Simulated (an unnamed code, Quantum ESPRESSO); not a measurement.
# Work function of K(110), 5 layers, one monolayer of H on top sites, part 4 of 6

How much energy does it take to lift an electron out of K(110), 5 layers, one monolayer of H on top sites, and how far do the settings matter?

Quantum ESPRESSO 7.5; plane-wave DFT, PBE, GBRV ultrasoft pseudopotentials; geometry and cross-check by the unnamed code with PAW datasets.

So far. Step 8 (Self-consistent run: open boundaries by the effective …): The upper level is 6.628 eV against 6.624 eV from the periodic run.

### Step 9. Self-consistent run: rev-vdW-DF2, GBRV ultrasoft

The geometry stays; functional or pseudopotentials change.

Level of this step: plane-wave DFT, rev-vdW-DF2, GBRV ultrasoft pseudopotentials made under PBE (Quantum ESPRESSO 7.5). input_dft overrides the functional of the files.

gbrv-vdw-df2-b86r.in reads:

```
&control
  prefix = 'gbrv-vdw-df2-b86r'
  outdir = './out'
  pseudo_dir = './pseudo'
  calculation = 'scf'
  tprnfor = .true.
/
&system
  ibrav = 0
  nat = 6
  ntyp = 2
  ecutwfc = 40
  ecutrho = 200
  input_dft = 'vdw-df2-b86r'
  occupations = 'smearing'
  smearing = 'mv'
  degauss = 0.02
  assume_isolated = 'esm'
  esm_bc = 'bc1'
/
&electrons
  conv_thr = 1e-07
  mixing_beta = 0.4
  electron_maxstep = 120
  mixing_mode = 'local-TF'
/
ATOMIC_SPECIES
  K   39.0983  k_pbe_v1.4.uspp.F.UPF
  H   1.0080  h_pbe_v1.4.uspp.F.UPF
CELL_PARAMETERS angstrom
  3.69816846560000 -2.61500000000000 0.00000000000000
  3.69816846560000 2.61500000000000 0.00000000000000
  0.00000000000000 0.00000000000000 33.79267386240000
ATOMIC_POSITIONS crystal
  K   0.000000000000 0.000000000000 -0.256885106683
  K   0.500000000000 0.500000000000 -0.147448117983
  K   0.000000000000 0.000000000000 -0.038011129383
  K   0.500000000000 0.500000000000 0.074219037263
  K   0.000000000000 0.000000000000 0.190596619496
  H   0.000000000000 0.000000000000 0.256885106683
K_POINTS automatic
  6 6 1 0 0 0
```

Launch:

```console
OMP_NUM_THREADS=1 mpirun -n 4 pw.x -nk 2 -in gbrv-vdw-df2-b86r.in > gbrv-vdw-df2-b86r.out
```

The log of the run:

```text
[banner, memory and clock lines left out]
Program PWSCF v.7.5 starts
[citation notice left out]

[...]
Message from routine setup:
[...]
bravais-lattice index     =            0
     lattice parameter (alat)  =       8.5592  a.u.
     unit-cell volume          =    4410.7002 (a.u.)^3
     number of atoms/cell      =            6
     number of atomic types    =            2
     number of electrons       =        46.00
     number of Kohn-Sham states=           28
     kinetic-energy cutoff     =      40.0000  Ry
     charge density cutoff     =     200.0000  Ry
     scf convergence threshold =      1.0E-07
     mixing beta               =       0.4000
     number of iterations used =            8  local-TF  mixing
     Exchange-correlation= VDW-DF2-B86R
                           (   1   4  26   0   2   0   0)

     Effective Screening Medium Method
     Boundary Conditions: Vacuum-Slab-Vacuum
     total charge in unit cell        =   0.0000
     grid points for fit at edges     =        4

[...]
PseudoPot. # 1 for K  read from file:
     ./pseudo/k_pbe_v1.4.uspp.F.UPF
     Pseudo is Ultrasoft + core correction, Zval =  9.0
     Generated by new atomic code, or converted to UPF format
     Using radial grid of  841 points,  6 beta functions with:
                l(1) =   0
                l(2) =   0
                l(3) =   1
                l(4) =   1
                l(5) =   2
                l(6) =   2
     Q(r) pseudized with  6 coefficients,  rinner =    1.500   1.500   1.500
                                                       1.500   1.500

     PseudoPot. # 2 for H  read from file:
     ./pseudo/h_pbe_v1.4.uspp.F.UPF
     Pseudo is Ultrasoft, Zval =  1.0
     Generated by new atomic code, or converted to UPF format
     Using radial grid of  615 points,  2 beta functions with:
                l(1) =   0
                l(2) =   0
     Q(r) pseudized with  8 coefficients,  rinner =    0.700

     atomic species   valence    mass     pseudopotential
     K                 9.00    39.09830     K ( 1.00)
     H                 1.00     1.00800     H ( 1.00)

      4 Sym. Ops. (no inversion) found

[...]
number of k points=    13  Marzari-Vanderbilt smearing, width (Ry)=  0.0200
[...]
Dense  grid:   210843 G-vectors     FFT dimensions: (  40,  40, 288)

     Smooth grid:   150611 G-vectors     FFT dimensions: (  36,  36, 270)

     Initial potential from superposition of free atoms

     starting charge      43.4829, renormalised to      46.0000

     negative rho (up, down):  1.698E-04 0.000E+00

     %%%%%%%%%%%%%%%%%%%%%%%%%%%%%%%%%%%%%%%%%%%%%%%%%%%%%%%%%%%%%%%%%%%%%%%%
     %                                                                      %
     % You are using vdW-DF, which was implemented by the Thonhauser group. %
     % possible and the two reviews that describe the various versions:     %
     %                                                                      %
     %                                                                      %
     % If you are calculating stress with vdW-DF, please also cite:         %
     %                                                                      %
     %                                                                      %
     %%%%%%%%%%%%%%%%%%%%%%%%%%%%%%%%%%%%%%%%%%%%%%%%%%%%%%%%%%%%%%%%%%%%%%%%

     %%%%%%%%%%%%%%%%%%%%%%%%%%%%%%%%%%%%%%%%%%%%%%%%%%%%%%%%%%%%%%%%%%%%%%%%
     %                                                                      %
     %  vdW-DF NEWS:                                                        %
     %                                                                      %
     %  * vdW-DF3 is now available. DOI: 10.1021/acs.jctc.0c00471           %
     %    use with input_dft = 'vdW-DF3-opt1' or 'vdW-DF3-opt2'             %
     %                                                                      %
     %  * Unscreened and range-separated hybrid vdW-DF-cx functionals       %
     %    DOI: 10.1063/1.4986522 and 10.1088/1361-648X/ac2ad2               %
     %    use with input_dft = 'vdW-DF-cx0'    and 'vdW-DF-ahcx'            %
     %  * Unscreened and range-separated hybrid vdW-DF2-b86r functionals    %
     %    DOI: 10.1063/1.4986522 and DOI: 10.1103/PhysRevX.12.041003        %
     %    use with input_dft = 'vdW-DF2-br0' and 'vdW-DF2-ahbr'             %
     %                                                                      %
     %%%%%%%%%%%%%%%%%%%%%%%%%%%%%%%%%%%%%%%%%%%%%%%%%%%%%%%%%%%%%%%%%%%%%%%%

     Starting wfcs are   41 randomized atomic wfcs

     Self-consistent Calculation

     iteration #  1     ecut=    40.00 Ry     beta= 0.40
     Davidson diagonalization with overlap
     ethr =  1.00E-02,  avg # of iterations =  2.7

     negative rho (up, down):  1.919E-02 0.000E+00

     total energy              =    -286.27754177 Ry
     estimated scf accuracy    <       3.65993174 Ry

     iteration #  2     ecut=    40.00 Ry     beta= 0.40
[...]
negative rho (up, down):  1.331E-01 0.000E+00

[...]
total energy              =    -285.76697147 Ry
     estimated scf accuracy    <       2.16074109 Ry

     iteration #  3     ecut=    40.00 Ry     beta= 0.40
[...]
negative rho (up, down):  1.265E-01 0.000E+00

[...]
total energy              =    -286.07542730 Ry
     estimated scf accuracy    <       4.32307311 Ry

     iteration #  4     ecut=    40.00 Ry     beta= 0.40
[...]
negative rho (up, down):  4.026E-02 0.000E+00

[...]
total energy              =    -285.60725197 Ry
     estimated scf accuracy    <       3.81520440 Ry

     iteration #  5     ecut=    40.00 Ry     beta= 0.40
[...]
negative rho (up, down):  4.392E-02 0.000E+00

[...]
total energy              =    -286.02831107 Ry
     estimated scf accuracy    <       0.59116182 Ry

     iteration #  6     ecut=    40.00 Ry     beta= 0.40
[...]
negative rho (up, down):  7.204E-02 0.000E+00

[...]
total energy              =    -285.89954708 Ry
     estimated scf accuracy    <       0.61760127 Ry

[...]
iteration # 45     ecut=    40.00 Ry     beta= 0.40
[...]
c_bands:  1 eigenvalues not converged
[...]
negative rho (up, down):  1.211E-04 0.000E+00

[...]
total energy              =    -286.01533284 Ry
     estimated scf accuracy    <       0.00000059 Ry

     iteration # 46     ecut=    40.00 Ry     beta= 0.40
[...]
c_bands:  1 eigenvalues not converged
     c_bands:  1 eigenvalues not converged
     c_bands:  1 eigenvalues not converged
[...]
negative rho (up, down):  1.090E-04 0.000E+00

[...]
total energy              =    -286.01533841 Ry
     estimated scf accuracy    <       0.00000042 Ry

     iteration # 47     ecut=    40.00 Ry     beta= 0.40
[...]
negative rho (up, down):  1.122E-04 0.000E+00

[...]
total energy              =    -286.01534217 Ry
     estimated scf accuracy    <       0.00000031 Ry

     iteration # 48     ecut=    40.00 Ry     beta= 0.40
[...]
negative rho (up, down):  8.892E-05 0.000E+00

[...]
End of self-consistent calculation

          k = 0.0000 0.0000 0.0000 ( 18887 PWs)   bands (ev):

   -36.9706 -36.8307 -36.7753 -36.7687 -35.9366 -20.4631 -20.4158 -20.4096
   -20.3186 -20.2837 -20.2763 -20.2695 -20.2374 -20.2324 -20.2227 -20.2213
   -20.2148 -19.4612 -19.4519 -19.3237  -6.7182  -6.4002  -5.9178  -5.3928
    -4.9314  -4.2733  -3.6466  -2.9274

          k = 0.1021 0.1443 0.0000 ( 18859 PWs)   bands (ev):

   -36.9700 -36.8301 -36.7747 -36.7682 -35.9360 -20.4613 -20.4268 -20.4127
   -20.3164 -20.2948 -20.2799 -20.2672 -20.2479 -20.2332 -20.2303 -20.2256
   -20.2187 -19.4712 -19.4559 -19.3221  -6.4566  -6.1463  -5.6812  -5.2049
    -4.7520  -4.1010  -3.4464  -2.7665

[...]
the Fermi energy is    -4.6158 ev

!    total energy              =    -286.01534638 Ry
     estimated scf accuracy    <       0.00000008 Ry
     smearing contrib. (-TS)   =      -0.00103612 Ry
     internal energy E=F+TS    =    -286.01431026 Ry

     The total energy is F=E-TS. E is the sum of the following terms:
     one-electron contribution =    4428.30293695 Ry
     hartree contribution      =   -2222.55355934 Ry
     xc contribution           =     -45.47295124 Ry
     ewald contribution        =   -2446.29073662 Ry

     convergence has been achieved in  48 iterations

     negative rho (up, down):  8.892E-05 0.000E+00

     Forces acting on atoms (cartesian axes, Ry/au):

     atom    1 type  1   force =     0.00000000    0.00000000   -0.00023343
     atom    2 type  1   force =     0.00000000    0.00000000    0.00004404
     atom    3 type  1   force =     0.00000000    0.00000000    0.00052391
     atom    4 type  1   force =     0.00000000    0.00000000   -0.00029776
     atom    5 type  1   force =     0.00000000    0.00000000   -0.00128254
     atom    6 type  2   force =     0.00000000    0.00000000    0.00038556

     Total force =     0.001488     Total SCF correction =     0.001125
     SCF correction compared to forces is large: reduce conv_thr to get better values

[...]
```

Read from the output:

| Item | Value |
| --- | --- |
| free energy | -3891.4370 eV |
| Fermi energy | -4.616 eV |

### Step 10. SCF with pw.x: PW91, GBRV ultrasoft

Level of this step: plane-wave DFT, PW91, GBRV ultrasoft pseudopotentials made under PBE (Quantum ESPRESSO 7.5). input_dft overrides the functional of the files.

gbrv-pw91.in is the input of step 9 with these lines changed:

```diff
@@ -1,3 +1,3 @@
 &control
-  prefix = 'gbrv-vdw-df2-b86r'
+  prefix = 'gbrv-pw91'
   outdir = './out'
@@ -13,3 +13,3 @@
   ecutrho = 200
-  input_dft = 'vdw-df2-b86r'
+  input_dft = 'pw91'
   occupations = 'smearing'
```

Launch:

```console
OMP_NUM_THREADS=1 mpirun -n 4 pw.x -nk 2 -in gbrv-pw91.in > gbrv-pw91.out
```

The log of the run:

```text
[banner, memory and clock lines left out]
Program PWSCF v.7.5 starts
[citation notice left out]

[...]
Message from routine setup:
[...]
bravais-lattice index     =            0
     lattice parameter (alat)  =       8.5592  a.u.
     unit-cell volume          =    4410.7002 (a.u.)^3
     number of atoms/cell      =            6
     number of atomic types    =            2
     number of electrons       =        46.00
     number of Kohn-Sham states=           28
     kinetic-energy cutoff     =      40.0000  Ry
     charge density cutoff     =     200.0000  Ry
     scf convergence threshold =      1.0E-07
     mixing beta               =       0.4000
     number of iterations used =            8  local-TF  mixing
     Exchange-correlation= PW91
                           (   1   4   2   2   0   0   0)

     Effective Screening Medium Method
     Boundary Conditions: Vacuum-Slab-Vacuum
     total charge in unit cell        =   0.0000
     grid points for fit at edges     =        4

[...]
PseudoPot. # 1 for K  read from file:
     ./pseudo/k_pbe_v1.4.uspp.F.UPF
     Pseudo is Ultrasoft + core correction, Zval =  9.0
     Generated by new atomic code, or converted to UPF format
     Using radial grid of  841 points,  6 beta functions with:
                l(1) =   0
                l(2) =   0
                l(3) =   1
                l(4) =   1
                l(5) =   2
                l(6) =   2
     Q(r) pseudized with  6 coefficients,  rinner =    1.500   1.500   1.500
                                                       1.500   1.500

     PseudoPot. # 2 for H  read from file:
     ./pseudo/h_pbe_v1.4.uspp.F.UPF
     Pseudo is Ultrasoft, Zval =  1.0
     Generated by new atomic code, or converted to UPF format
     Using radial grid of  615 points,  2 beta functions with:
                l(1) =   0
                l(2) =   0
     Q(r) pseudized with  8 coefficients,  rinner =    0.700

     atomic species   valence    mass     pseudopotential
     K                 9.00    39.09830     K ( 1.00)
     H                 1.00     1.00800     H ( 1.00)

      4 Sym. Ops. (no inversion) found

[...]
number of k points=    13  Marzari-Vanderbilt smearing, width (Ry)=  0.0200
[...]
Dense  grid:   210843 G-vectors     FFT dimensions: (  40,  40, 288)

     Smooth grid:   150611 G-vectors     FFT dimensions: (  36,  36, 270)

     Initial potential from superposition of free atoms

     starting charge      43.4829, renormalised to      46.0000

     negative rho (up, down):  1.698E-04 0.000E+00
     Starting wfcs are   41 randomized atomic wfcs

     Self-consistent Calculation

     iteration #  1     ecut=    40.00 Ry     beta= 0.40
     Davidson diagonalization with overlap
     ethr =  1.00E-02,  avg # of iterations =  2.7

     negative rho (up, down):  1.844E-02 0.000E+00

     total energy              =    -286.40453215 Ry
     estimated scf accuracy    <       3.62487916 Ry

     iteration #  2     ecut=    40.00 Ry     beta= 0.40
[...]
negative rho (up, down):  1.360E-01 0.000E+00

[...]
total energy              =    -285.89832981 Ry
     estimated scf accuracy    <       2.17368586 Ry

     iteration #  3     ecut=    40.00 Ry     beta= 0.40
[...]
negative rho (up, down):  1.287E-01 0.000E+00

[...]
total energy              =    -286.22504356 Ry
     estimated scf accuracy    <       4.38004793 Ry

     iteration #  4     ecut=    40.00 Ry     beta= 0.40
[...]
negative rho (up, down):  4.079E-02 0.000E+00

[...]
total energy              =    -285.72365281 Ry
     estimated scf accuracy    <       3.95618253 Ry

     iteration #  5     ecut=    40.00 Ry     beta= 0.40
[...]
negative rho (up, down):  4.458E-02 0.000E+00

[...]
total energy              =    -286.15301965 Ry
     estimated scf accuracy    <       0.59224850 Ry

     iteration #  6     ecut=    40.00 Ry     beta= 0.40
[...]
negative rho (up, down):  6.876E-02 0.000E+00

[...]
total energy              =    -286.04222213 Ry
     estimated scf accuracy    <       0.60173717 Ry

[...]
iteration # 45     ecut=    40.00 Ry     beta= 0.40
[...]
c_bands:  3 eigenvalues not converged
     c_bands:  1 eigenvalues not converged
[...]
negative rho (up, down):  1.251E-04 0.000E+00

[...]
total energy              =    -286.14743016 Ry
     estimated scf accuracy    <       0.00000107 Ry

     iteration # 46     ecut=    40.00 Ry     beta= 0.40
[...]
negative rho (up, down):  1.207E-04 0.000E+00

[...]
total energy              =    -286.14742605 Ry
     estimated scf accuracy    <       0.00000099 Ry

     iteration # 47     ecut=    40.00 Ry     beta= 0.40
[...]
negative rho (up, down):  9.835E-05 0.000E+00

[...]
total energy              =    -286.14742974 Ry
     estimated scf accuracy    <       0.00000015 Ry

     iteration # 48     ecut=    40.00 Ry     beta= 0.40
[...]
c_bands:  1 eigenvalues not converged
     c_bands:  3 eigenvalues not converged
     c_bands:  3 eigenvalues not converged
     c_bands:  1 eigenvalues not converged
[...]
negative rho (up, down):  8.952E-05 0.000E+00

[...]
End of self-consistent calculation

          k = 0.0000 0.0000 0.0000 ( 18887 PWs)   bands (ev):

   -36.9319 -36.7890 -36.7415 -36.7389 -35.9067 -20.4185 -20.3673 -20.3622
   -20.2690 -20.2328 -20.2267 -20.2264 -20.1958 -20.1915 -20.1837 -20.1783
   -20.1780 -19.4270 -19.4182 -19.2872  -6.6358  -6.3203  -5.8364  -5.3034
    -4.8503  -4.1929  -3.5415  -2.8160

          k = 0.1021 0.1443 0.0000 ( 18859 PWs)   bands (ev):

   -36.9313 -36.7884 -36.7408 -36.7384 -35.9062 -20.4168 -20.3784 -20.3649
   -20.2666 -20.2443 -20.2301 -20.2240 -20.2060 -20.1935 -20.1899 -20.1834
   -20.1810 -19.4367 -19.4220 -19.2857  -6.3753  -6.0673  -5.6005  -5.1185
    -4.6745  -4.0214  -3.3439  -2.6573

[...]
the Fermi energy is    -4.5402 ev

!    total energy              =    -286.14743571 Ry
     estimated scf accuracy    <       0.00000008 Ry
     smearing contrib. (-TS)   =      -0.00103492 Ry
     internal energy E=F+TS    =    -286.14640079 Ry

     The total energy is F=E-TS. E is the sum of the following terms:
     one-electron contribution =    4428.00694170 Ry
     hartree contribution      =   -2222.20446265 Ry
     xc contribution           =     -45.65814322 Ry
     ewald contribution        =   -2446.29073662 Ry

     convergence has been achieved in  48 iterations

     negative rho (up, down):  8.952E-05 0.000E+00

     Forces acting on atoms (cartesian axes, Ry/au):

     atom    1 type  1   force =     0.00000000    0.00000000   -0.00063625
     atom    2 type  1   force =     0.00000000    0.00000000    0.00002278
     atom    3 type  1   force =     0.00000000    0.00000000    0.00047331
     atom    4 type  1   force =     0.00000000    0.00000000   -0.00037449
     atom    5 type  1   force =     0.00000000    0.00000000    0.00235882
     atom    6 type  2   force =     0.00000000    0.00000000   -0.00131848

     Total force =     0.002841     Total SCF correction =     0.000881
     SCF correction compared to forces is large: reduce conv_thr to get better values

[...]
```

Read from the output:

| Item | Value |
| --- | --- |
| free energy | -3893.2342 eV |
| Fermi energy | -4.540 eV |
| vacuum line at the lower end of the cell, over the Fermi level | 2.395 eV |
| vacuum line at the upper end of the cell, over the Fermi level | 6.685 eV |

Electrostatic potential energy of an electron; zero at the Fermi level. The potential energy, planar mean by z:

```tsv
z (Å)	potential energy, planar mean (eV)
-16	2.39
-15	2.39
-14	2.39
-13	2.38
-12	2.32
-11	2.06
-10	1.02
-9	-5.59
-8	-1.20
-7	1.76
-6	0.581
-5	-7.74
-4	0.494
-3	1.78
-2	-0.893
-1	-5.84
0	1.30
1	1.62
2	-3.14
3	-3.25
4	1.65
5	1.51
6	-4.02
7	-1.85
8	4.17
9	5.54
10	6.61
11	6.68
12	6.69
13	6.69
14	6.69
15	6.69
16	6.69
```

The upper face goes from 6.628 eV (PBE, GBRV) to 6.685 eV, a change of +0.057 eV.

(Continued in part 5 of 6.)

[Logs are printed without paths, hosts, clocks, repeated set-up lines and the standing remarks that a program may print on its own settings, such as how far it seeks lower states.]

[Hosts, paths, dates, database ids (printed as entryN), source tags and the programs' standing remarks are cut or masked in the printed files.]

[Maps of the electrostatic potential energy from the unnamed code leave out the sawtooth potential of an applied field or a dipole correction, so their vacuum need not be flat; planar profiles and work functions include it.]
